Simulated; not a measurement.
# How NaAgS2 (model structure) absorbs and reflects light

Aim: the dielectric function of NaAgS2 (model structure), and the optical constants that follow from it. The cell was made here by substitution or stacking, whether or not such a phase is known. It was built so: All Cu replaced by Ag and O replaced by S in the C2/m structure of NaCuO2.

Main program and level: unnamed code; DFT, PBE, plane-wave PAW, default files, scalar-relativistic, independent-particle optical response without local fields.

## 1. Set-up

It takes space group C2/m (No. 12, monoclinic). Conventional cell: a = 7.564 Å, b = 3.271 Å, c = 7.267 Å, α = 90.00°, β = 120.76°, γ = 90.00°. Nearest to Ag lie 4 S at 2.20 Å. Nearest to S lie 2 Ag at 2.20 Å and 3 Na at 2.75 to 2.85 Å. Nearest to Na lie 6 S at 2.75 to 2.85 Å. All Cu replaced by Ag and O replaced by S in the C2/m structure of NaCuO2. Farther neighbours and most contacts between anions are not listed.

## 2. Relaxation

The structure was built or cut out here, so it is relaxed before any spectrum is computed.

This step: DFT, PBE, plane-wave PAW, default files, scalar-relativistic, relaxation.

Contents of input.yaml:

```yaml
crystal:
  lattice:
    - [3.78213963, -1.63569907, 0.0]
    - [3.78213963, 1.63569907, 0.0]
    - [-3.71614204, 0.0, 6.24496988]
  atoms:
    - { symbol: Ag, position: [0.0, 0.0, 0.0] }
    - { symbol: S, position: [0.345, 0.345, 0.77] }
    - { symbol: S, position: [0.655, 0.655, 0.23] }
    - { symbol: Na, position: [0.5, 0.5, 0.5] }
kpoints:
  mp_grid: { grid: [8, 8, 4] }
scf:
  occupations: { method: fermi_dirac, width: 0.05 }
hamiltonian:
  xc: pbe
  pseudopotentials: { kind: paw }
output:
  forces: true
  stress: true
relax:
  f_tol: 0.02
  max_steps: 50
  cell: {}
```

Run with:

```
$ dft run input.yaml --threads 4 --pin off --max-ram 8192MiB --backend cpu --events-out ev --progress --plain --runs-dir out
```

Numbers of over 12 decimals in the logs are rounded to 6 here.

Output:

```text
Engine: dft, x86_64-unknown-linux-gnu
Pseudopotentials: kind: paw
Pseudopotential: Ag, paw, valence charge 19, recommended cutoff 420 eV (normal), Ag.paw
Pseudopotential: S, paw, valence charge 6, recommended cutoff 420 eV (normal), S.paw
Pseudopotential: Na, paw, valence charge 9, recommended cutoff 420 eV (normal), Na.paw
Functional definition: PBE
  parameter kappa = 0.804
  parameter beta = 0.066725
  exchange = pbe_x(kappa = kappa, mu = beta*pi^2/3)
  correlation = pbe_c(beta = beta)
Crystal: 4 atoms, lattice volume = 77.268 Å³
Basis set: ecut = 420 eV, 1521 PW (Γ), exchange–correlation on 60×60×100 points (8 copies of the dense FFT grid, shifted against one another)
Bands: 24, of which v1, the nominal top of the filled ones, is band 20 counted from 1 (19 counted from 0)
Symmetry: 4 space group operations
Space group: C2/m (ITA 12), of the structure as read, at distance tolerance 4.3e-5 Å
k-points: 78 of 256
Non-local potential: Ag, projectors of the file, l = 0: 3, l = 1: 2, l = 2: 2, l = 3: 1
Non-local potential: S, projectors of the file, l = 0: 2, l = 1: 2, l = 2: 2
Non-local potential: Na, projectors of the file, l = 0: 3, l = 1: 2, l = 2: 1
PAW form: soft (Blöchl's): semilocal exchange-correlation on the pseudo side does not see the compensation charge
PAW one-centre angular grid: Ag, 590 points (default); XC on 64 Gauss nodes
PAW one-centre angular grid: S, 110 points (default); XC on 64 Gauss nodes
PAW one-centre angular grid: Na, 110 points (default); XC on 64 Gauss nodes
Initial density: superposition of atomic densities (neutral atoms: chi_scale 0, normalization atom), corrected by the library's trained network
Initial wavefunctions: pseudopotential atomic-orbital guess
Functional: x = pbe(κ = 0.804, μ = 0.219515), c = pbe(β = 0.066725)
SCF iter   1: F=—  HF=-10881.521994 eV  |F-HF|=—  |Δ(HF+E_count)|=         —  Δρ=3.66e-3  dr2=1.05e-2  ethr=1.77e-3  ⟨swp⟩=6.1  Hψ=8698  notcnv=0
preconditioner: auto → Resta (q_TF=auto, 2.445 Å⁻¹)  ε∞=3.9  [insulator: Δε(μ)=0.493 eV  Ē_g=13.705 eV  σ=0.050 eV  W_gap=0.99  n_scr=18 (ndim 8)  ℏωp=23.1 eV  f_vac=0.017  D(μ)=0.01/eV (n_scr^D=0)  ε∞_Penn≈3.9]
SCF iter   2: F=—  HF=-10881.520385 eV  |F-HF|=—  |Δ(HF+E_count)|=   1.61e-3  Δρ=1.69e-3  dr2=2.51e-3  ethr=2.63e-5  ⟨swp⟩=2.0  Hψ=3464  notcnv=0
SCF iter   3: F=—  HF=-10881.520321 eV  |F-HF|=—  |Δ(HF+E_count)|=   6.44e-5  Δρ=8.66e-4  dr2=5.94e-4  ethr=6.27e-6  ⟨swp⟩=2.1  Hψ=2589  notcnv=0
SCF iter   4: F=—  HF=-10881.520345 eV  |F-HF|=—  |Δ(HF+E_count)|=   2.48e-5  Δρ=2.06e-4  dr2=4.19e-5  ethr=1.49e-6  ⟨swp⟩=2.0  Hψ=2648  notcnv=0
SCF iter   5: F=—  HF=-10881.520386 eV  |F-HF|=—  |Δ(HF+E_count)|=   4.03e-5  Δρ=6.03e-5  dr2=3.53e-6  ethr=1.05e-7  ⟨swp⟩=2.1  Hψ=2738  notcnv=0
SCF iter   6: F=—  HF=-10881.520389 eV  |F-HF|=—  |Δ(HF+E_count)|=   2.80e-6  Δρ=1.60e-5  dr2=1.93e-7  ethr=8.83e-9  ⟨swp⟩=2.0  Hψ=2756  notcnv=0
SCF iter   7: F=-10881.520389 eV  HF=-10881.520389 eV  |F-HF|=6.78e-9  |Δ(HF+E_count)|=   1.71e-7  Δρ=4.00e-6  dr2=1.21e-8  ethr=2.50e-10  ⟨swp⟩=4.1  Hψ=6561  notcnv=0
SCF 1 converged in 7 iterations: F = -10881.520389 eV  dr2 = 1.21e-8
  greatest PAW one-centre occupation: 1.001 electrons in one spin orbital (limit 2), on the Ag atom at site 0 (counted from 0), in its partial waves of l = 0
relax step   1: F+E_penalty+E_count = -10881.52038872 eV  Δ(F+E_penalty+E_count) = +0.000e0 eV  max|allowed force component| = 3.045e0 eV/Å  Δτ_max = 0.0000 Å  P = +18.834 GPa  Ω = 77.268 Å³  (7 SCF iters, dr2 threshold 1.00e-7 eV, accepted)
Crystal: 4 atoms, lattice volume = 84.270 Å³
Basis set: ecut = 420 eV, 1623 PW (Γ), exchange–correlation on 60×60×100 points (8 copies of the dense FFT grid, shifted against one another)
Initial density: handed on by an earlier stage of this run
Initial wavefunctions: those handed on with the density
iter 1 solved again at ethr=7.82e-4 eV; its pass at ethr=3.10e-3 eV (dr2=3.13e-1 eV) is discarded
SCF iter   1: F=—  HF=-10882.425434 eV  |F-HF|=—  |Δ(HF+E_count)|=         —  Δρ=1.45e-2  dr2=3.19e-1  ethr=7.82e-4  ⟨swp⟩=1.0  Hψ=10079  notcnv=0
preconditioner: auto → Resta (q_TF=auto, 2.410 Å⁻¹)  ε∞=3.8  [insulator: Δε(μ)=0.121 eV  Ē_g=13.167 eV  σ=0.050 eV  W_gap=0.52  n_scr=18 (ndim 8)  ℏωp=22.2 eV  f_vac=0.036  D(μ)=0.24/eV (n_scr^D=0)  ε∞_Penn≈3.8]
SCF iter   2: F=—  HF=-10882.359241 eV  |F-HF|=—  |Δ(HF+E_count)|=   6.62e-2  Δρ=6.54e-3  dr2=2.08e-2  ethr=7.82e-4  ⟨swp⟩=2.8  Hψ=3032  notcnv=0
SCF iter   3: F=—  HF=-10882.354283 eV  |F-HF|=—  |Δ(HF+E_count)|=   4.96e-3  Δρ=2.22e-3  dr2=3.99e-3  ethr=5.19e-5  ⟨swp⟩=2.0  Hψ=4064  notcnv=0
SCF iter   4: F=—  HF=-10882.353468 eV  |F-HF|=—  |Δ(HF+E_count)|=   8.14e-4  Δρ=6.59e-4  dr2=3.33e-4  ethr=9.97e-6  ⟨swp⟩=2.5  Hψ=2957  notcnv=0
SCF iter   5: F=—  HF=-10882.353431 eV  |F-HF|=—  |Δ(HF+E_count)|=   3.70e-5  Δρ=1.17e-4  dr2=1.52e-5  ethr=8.32e-7  ⟨swp⟩=2.8  Hψ=3410  notcnv=0
SCF iter   6: F=—  HF=-10882.353438 eV  |F-HF|=—  |Δ(HF+E_count)|=   6.81e-6  Δρ=3.41e-5  dr2=7.26e-7  ethr=3.80e-8  ⟨swp⟩=2.0  Hψ=3120  notcnv=0
SCF iter   7: F=-10882.353438 eV  HF=-10882.353438 eV  |F-HF|=6.22e-8  |Δ(HF+E_count)|=   3.15e-7  Δρ=8.47e-6  dr2=5.42e-8  ethr=1.00e-9  ⟨swp⟩=4.0  Hψ=6556  notcnv=0
SCF 2 converged in 7 iterations: F = -10882.353438 eV  dr2 = 5.42e-8
relax step   2: F+E_penalty+E_count = -10882.35343842 eV  Δ(F+E_penalty+E_count) = -8.330e-1 eV  max|allowed force component| = 7.275e-1 eV/Å  Δτ_max = 0.0628 Å  P = +5.816 GPa  Ω = 84.270 Å³  energy of the carried Pulay correction = -1.098e-3 eV  (7 SCF iters, dr2 threshold 4.00e-7 eV, accepted)
Crystal: 4 atoms, lattice volume = 90.342 Å³
Basis set: ecut = 420 eV, 1769 PW (Γ), exchange–correlation on 60×60×100 points (8 copies of the dense FFT grid, shifted against one another)
iter 1 solved again at ethr=2.63e-4 eV; its pass at ethr=3.10e-3 eV (dr2=1.05e-1 eV) is discarded
SCF iter   1: F=—  HF=-10882.534347 eV  |F-HF|=—  |Δ(HF+E_count)|=         —  Δρ=8.22e-3  dr2=1.07e-1  ethr=2.63e-4  ⟨swp⟩=1.1  Hψ=10040  notcnv=0
preconditioner: auto → Resta (q_TF=auto, 2.382 Å⁻¹)  ε∞=5.2  [insulator: Δε(μ)=0.148 eV  Ē_g=9.308 eV  σ=0.050 eV  W_gap=0.58  n_scr=18 (ndim 8)  ℏωp=19.1 eV  f_vac=0.061  D(μ)=0.24/eV (n_scr^D=0)  ε∞_Penn≈5.2]
SCF iter   2: F=—  HF=-10882.513686 eV  |F-HF|=—  |Δ(HF+E_count)|=   2.07e-2  Δρ=3.36e-3  dr2=7.18e-3  ethr=2.63e-4  ⟨swp⟩=2.5  Hψ=2978  notcnv=0
SCF iter   3: F=—  HF=-10882.512177 eV  |F-HF|=—  |Δ(HF+E_count)|=   1.51e-3  Δρ=1.32e-3  dr2=2.39e-3  ethr=1.80e-5  ⟨swp⟩=2.0  Hψ=3359  notcnv=0
[...]
[... from here on, the SCF cycles and remarks between the steps are left out ...]
relax step   4: F+E_penalty+E_count = -10882.55041970 eV  Δ(F+E_penalty+E_count) = -3.877e-2 eV  max|allowed force component| = 6.920e-2 eV/Å  Δτ_max = 0.0574 Å  P = +0.102 GPa  Ω = 92.837 Å³  energy of the carried Pulay correction = -2.319e-3 eV  (7 SCF iters, dr2 threshold 4.00e-7 eV, accepted)
relax step   5: F+E_penalty+E_count = -10882.56299474 eV  Δ(F+E_penalty+E_count) = -1.258e-2 eV  max|allowed force component| = 3.010e-2 eV/Å  Δτ_max = 0.0595 Å  P = -0.235 GPa  Ω = 93.322 Å³  energy of the carried Pulay correction = -2.385e-3 eV  (6 SCF iters, dr2 threshold 3.05e-7 eV, accepted)
relax step   6: F+E_penalty+E_count = -10882.56823371 eV  Δ(F+E_penalty+E_count) = -5.239e-3 eV  max|allowed force component| = 5.757e-2 eV/Å  Δτ_max = 0.0773 Å  P = -0.292 GPa  Ω = 93.022 Å³  energy of the carried Pulay correction = -2.344e-3 eV  (7 SCF iters, dr2 threshold 4.00e-7 eV, accepted)
relax step   7: F+E_penalty+E_count = -10882.57029859 eV  Δ(F+E_penalty+E_count) = -2.065e-3 eV  max|allowed force component| = 5.777e-2 eV/Å  Δτ_max = 0.0048 Å  P = -0.166 GPa  Ω = 92.605 Å³  energy of the carried Pulay correction = -2.288e-3 eV  (6 SCF iters, dr2 threshold 4.00e-7 eV, accepted)
relax step   8: F+E_penalty+E_count = -10882.57119512 eV  Δ(F+E_penalty+E_count) = -8.965e-4 eV  max|allowed force component| = 1.453e-2 eV/Å  Δτ_max = 0.0163 Å  P = -0.111 GPa  Ω = 92.829 Å³  energy of the carried Pulay correction = -2.318e-3 eV  (6 SCF iters, dr2 threshold 3.26e-7 eV, accepted)
relax step   9: F+E_penalty+E_count = -10882.57145781 eV  Δ(F+E_penalty+E_count) = -2.627e-4 eV  max|allowed force component| = 9.598e-3 eV/Å  Δτ_max = 0.0089 Å  P = +0.000 GPa  Ω = 92.704 Å³  energy of the carried Pulay correction = -2.301e-3 eV  (6 SCF iters, dr2 threshold 1.37e-7 eV, accepted)
relax step  10: F+E_penalty+E_count = -10882.57147258 eV  Δ(F+E_penalty+E_count) = -1.478e-5 eV  max|allowed force component| = 4.874e-3 eV/Å  Δτ_max = 0.0027 Å  P = +0.006 GPa  Ω = 92.766 Å³  energy of the carried Pulay correction = -2.309e-3 eV  (9 SCF iters, accepted)
relax step  11: F+E_penalty+E_count = -10882.58787916 eV  Δ(F+E_penalty+E_count) = -1.641e-2 eV  max|allowed force component| = 2.276e-3 eV/Å  Δτ_max = 0.0000 Å  P = +0.360 GPa  Ω = 92.766 Å³  stress off target by 6.75e-1 GPa  SCF on the basis re-selected at this cell (its energy is not comparable with the rows above)  (9 SCF iters)
relax step  12: F+E_penalty+E_count = -10882.59285366 eV  Δ(F+E_penalty+E_count) = -4.974e-3 eV  max|allowed force component| = 8.962e-3 eV/Å  Δτ_max = 0.0262 Å  P = +0.132 GPa  Ω = 93.550 Å³  energy of the carried Pulay correction = -2.454e-5 eV  (6 SCF iters, dr2 threshold 4.00e-7 eV, accepted)
relax step  13: F+E_penalty+E_count = -10882.59386495 eV  Δ(F+E_penalty+E_count) = -1.011e-3 eV  max|allowed force component| = 6.195e-3 eV/Å  Δτ_max = 0.0120 Å  P = -0.012 GPa  Ω = 94.218 Å³  energy of the carried Pulay correction = -5.758e-5 eV  (6 SCF iters, dr2 threshold 2.78e-7 eV, accepted)
Basis set: ecut = 420 eV, 1825 PW (Γ), exchange–correlation on 72×72×108 points (8 copies of the dense FFT grid, shifted against one another)
iter 1 solved again at ethr=2.12e-7 eV; its pass at ethr=3.10e-3 eV (dr2=8.50e-5 eV) is discarded
SCF iter   1: F=—  HF=-10882.592737 eV  |F-HF|=—  |Δ(HF+E_count)|=         —  Δρ=2.05e-4  dr2=1.07e-6  ethr=2.12e-7  ⟨swp⟩=3.0  Hψ=13001  notcnv=0
preconditioner: auto → Resta (q_TF=auto, 2.365 Å⁻¹)  ε∞=5.4  [insulator: Δε(μ)=0.240 eV  Ē_g=8.961 eV  σ=0.050 eV  W_gap=0.66  n_scr=18 (ndim 8)  ℏωp=18.7 eV  f_vac=0.140  D(μ)=0.55/eV (n_scr^D=0)  ε∞_Penn≈5.4]
SCF iter   2: F=—  HF=-10882.593604 eV  |F-HF|=—  |Δ(HF+E_count)|=   8.67e-4  Δρ=1.03e-4  dr2=2.59e-7  ethr=2.67e-9  ⟨swp⟩=2.0  Hψ=2925  notcnv=0
SCF iter   3: F=—  HF=-10882.593902 eV  |F-HF|=—  |Δ(HF+E_count)|=   2.98e-4  Δρ=4.83e-6  dr2=3.53e-9  ethr=6.48e-10  ⟨swp⟩=2.0  Hψ=3123  notcnv=0
SCF iter   4: F=—  HF=-10882.593903 eV  |F-HF|=—  |Δ(HF+E_count)|=   5.72e-7  Δρ=7.87e-7  dr2=6.74e-10  ethr=8.83e-12  ⟨swp⟩=2.0  Hψ=2950  notcnv=0
SCF iter   5: F=—  HF=-10882.593903 eV  |F-HF|=—  |Δ(HF+E_count)|=   1.12e-9  Δρ=2.46e-7  dr2=7.63e-11  ethr=1.68e-12  ⟨swp⟩=2.0  Hψ=2829  notcnv=0
SCF iter   6: F=—  HF=-10882.593903 eV  |F-HF|=—  |Δ(HF+E_count)|=  2.73e-10  Δρ=2.73e-7  dr2=7.10e-11  ethr=1.00e-12  ⟨swp⟩=4.2  Hψ=6278  notcnv=0
SCF iter   7: F=-10882.593903 eV  HF=-10882.593903 eV  |F-HF|=2.00e-11  |Δ(HF+E_count)|=  2.18e-11  Δρ=4.77e-8  dr2=2.07e-12  ethr=1.00e-12  ⟨swp⟩=3.0  Hψ=6385  notcnv=0
SCF 14 converged in 7 iterations: F = -10882.593903 eV  dr2 = 2.07e-12
relax step  14: F+E_penalty+E_count = -10882.59390252 eV  Δ(F+E_penalty+E_count) = -3.756e-5 eV  max|allowed force component| = 6.201e-3 eV/Å  Δτ_max = 0.0000 Å  P = -0.015 GPa  Ω = 94.218 Å³  stress off target by 4.50e-2 GPa  SCF on the basis re-selected at this cell (its energy is not comparable with the rows above)  (7 SCF iters)
basis re-selected at this cell: Δ(F+E_penalty+E_count) = -3.756e-5 eV, ΔP = -0.003 GPa vs the last step (what re-selecting the basis moved, of the pressure what is left beyond the Pulay correction that the steps carried, after the strain that the cell walked since its last selection, with what the two solves' SCF thresholds leave and, on support functions, any second-order correction that the steps lacked; it is no measure of the basis error at this ecutwfc). The dense FFT grid was sized anew with the basis: this SCF ran on 36×36×54 points, the steps before it on 32×32×54, so part of this shift can come from that change (see relax.cell in the input reference). [rest of the remark cut]
SCF converged after 7 iterations
Free energy (F): -10882.593903 eV
Harris-Foulkes:  -10882.593903 eV  (|F-HF|=2.00e-11)
Internal energy: -10882.589018 eV  (E = F + TS)
E sigma→0 (E₀):  -10882.591460 eV
Entropy (-TS):   -0.004884 eV (-1.221 meV/atom)
Fermi energy:    5.198246 eV
--- Per-component energies (eV) ---
  E_band       = -665.058600
  E_kinetic    = 858.180200
  E_local      = -5347.983917  (includes V_loc(G=0)·N_el)
  E_nonlocal   = 251.046791
  E_hartree    = 2245.263802
  E_xc         = -417.263017
  E_vxc        = -458.712734  (∫ρ·V_xc dr)
  E_paw        = -5363.833859  (= ΣΔE_a)
  E_vpaw       = -458.116770  (= ΣTr[D̂ρ^β])
  E_aug_tail   = 0.000282  (compensation charges beyond the density's cutoff)
  E_ewald      = -3107.999298
  E_smearing   = -0.004884  (= −TS)
  E_closure    = -0.000000  (closes the sum)
  Σ components = -10882.593903   (vs F -10882.593903, Δ=0.00e0)
--- Forces (eV/Å), atoms counted from 1 ---
  atom   1  Ag     0.00000000    -0.00000000    -0.00000000
  atom   2  S     -0.00223649    -0.00000000     0.00620128
  atom   3  S      0.00223649     0.00000000    -0.00620128
  atom   4  Na     0.00000000     0.00000000     0.00000000
  max |Σ_I F_I| component: 8.67e-19 eV/Å
--- Stress (GPa, compression-positive) ---
        0.016338       0.000000      -0.001285
        0.000000      -0.044954      -0.000000
       -0.001285      -0.000000      -0.015376
  P = ⅓ Tr σ = -0.0147 GPa (-0.147 kbar)
--- Relaxed structure (12 steps of the walk, 12 accepted, 2 SCFs on fresh bases) ---
  F+E_penalty+E_count = -10882.59390252 eV   max|allowed force component| = 6.201e-3 eV/Å   (the final SCF, on the basis selected at the relaxed cell)
  cell:  # Å, volume = 94.2177 Å³
    - [4.431012, -1.833871, -0.225639]
    - [4.431012, 1.833871, -0.225639]
    - [-4.726261, -2.6743562067555768e-17, 6.038037]
  atoms:
    - { symbol: Ag, position: [2.616647065977528e-19, 2.61664706597753e-19, -2.842897710573149e-19] }
    - { symbol: S, position: [0.346834, 0.346834, 0.730557] }
    - { symbol: S, position: [0.653166, 0.653166, 0.269443] }
    - { symbol: Na, position: [0.5, 0.5, 0.500000] }
```

Wall time 10 s (4 threads of AMD EPYC 9R45, shared host); peak memory 0.59 GiB; 34 s of CPU time.

Step by step:

| step | energy less that of the first step (eV) | largest force component (eV/Å) | pressure (GPa) | volume (Å³) |
| --- | --- | --- | --- | --- |
| 1 | 0.0000 | 3.0452 | 18.83 | 77.27 |
| 2 | -0.8330 | 0.7275 | 5.82 | 84.27 |
| 3 | -0.9913 | 0.2961 | 1.62 | 90.34 |
| 4 | -1.0300 | 0.0692 | 0.10 | 92.84 |
| 5 | -1.0426 | 0.0301 | -0.23 | 93.32 |
| 6 | -1.0478 | 0.0576 | -0.29 | 93.02 |
| 7 | -1.0499 | 0.0578 | -0.17 | 92.60 |
| 8 | -1.0508 | 0.0145 | -0.11 | 92.83 |
| 9 | -1.0511 | 0.0096 | 0.00 | 92.70 |
| 10 | -1.0511 | 0.0049 | 0.01 | 92.77 |
| 11* | -1.0675 | 0.0023 | 0.36 | 92.77 |
| 12 | -1.0725 | 0.0090 | 0.13 | 93.55 |
| 13 | -1.0735 | 0.0062 | -0.01 | 94.22 |
| 14* | -1.0735 | 0.0062 | -0.01 | 94.22 |

Relaxation steps marked * repeat the geometry before them on a plane-wave basis chosen anew for their cell, so energy and pressure can jump there.

Forces are held to the 4 operations that the run works with; a distortion that breaks them can't arise in this run.

| cell as run | before | after | change |
| --- | --- | --- | --- |
| a (Å) | 4.121 | 4.801 | +16.5 % |
| b (Å) | 4.121 | 4.801 | +16.5 % |
| c (Å) | 7.267 | 7.668 | +5.5 % |
| α (°) | 117.99 | 127.29 | +7.9 % |
| β (°) | 117.99 | 127.29 | +7.9 % |
| γ (°) | 46.78 | 44.91 | -4.0 % |
| volume (Å³/atom) | 19.32 | 23.55 | +21.9 % |

The atoms that moved most (Å, as changes of fractional coordinates times the final cell):

| atom | dx | dy | dz | length |
| --- | --- | --- | --- | --- |
| S2 | 0.203 | 0.000 | -0.239 | 0.313 |
| S3 | -0.203 | 0.000 | 0.239 | 0.313 |

Final coordinates:

```xyz
4
Lattice="4.4310 -1.8339 -0.2256 4.4310 1.8339 -0.2256 -4.7263 0.0000 6.0380" Properties=species:S:1:pos:R:3 pbc="T T T"
Ag    0.0000    0.0000    0.0000
S    -0.3792    0.0000    4.2546
S     4.5149    0.0000    1.3321
Na    2.0679    0.0000    2.7934
```

The relaxation ends with a largest force component of 0.0062 eV/Å and a pressure of -0.01 GPa.

(Continued in part 2 of 2.)

[Logs are printed without paths, hosts, clocks, repeated set-up lines and the standing remarks that a program may print on its own settings, such as how far it seeks lower states.]

[Hosts, paths, dates, database ids (printed as entryN), source tags and the programs' standing remarks are cut or masked in the printed files.]
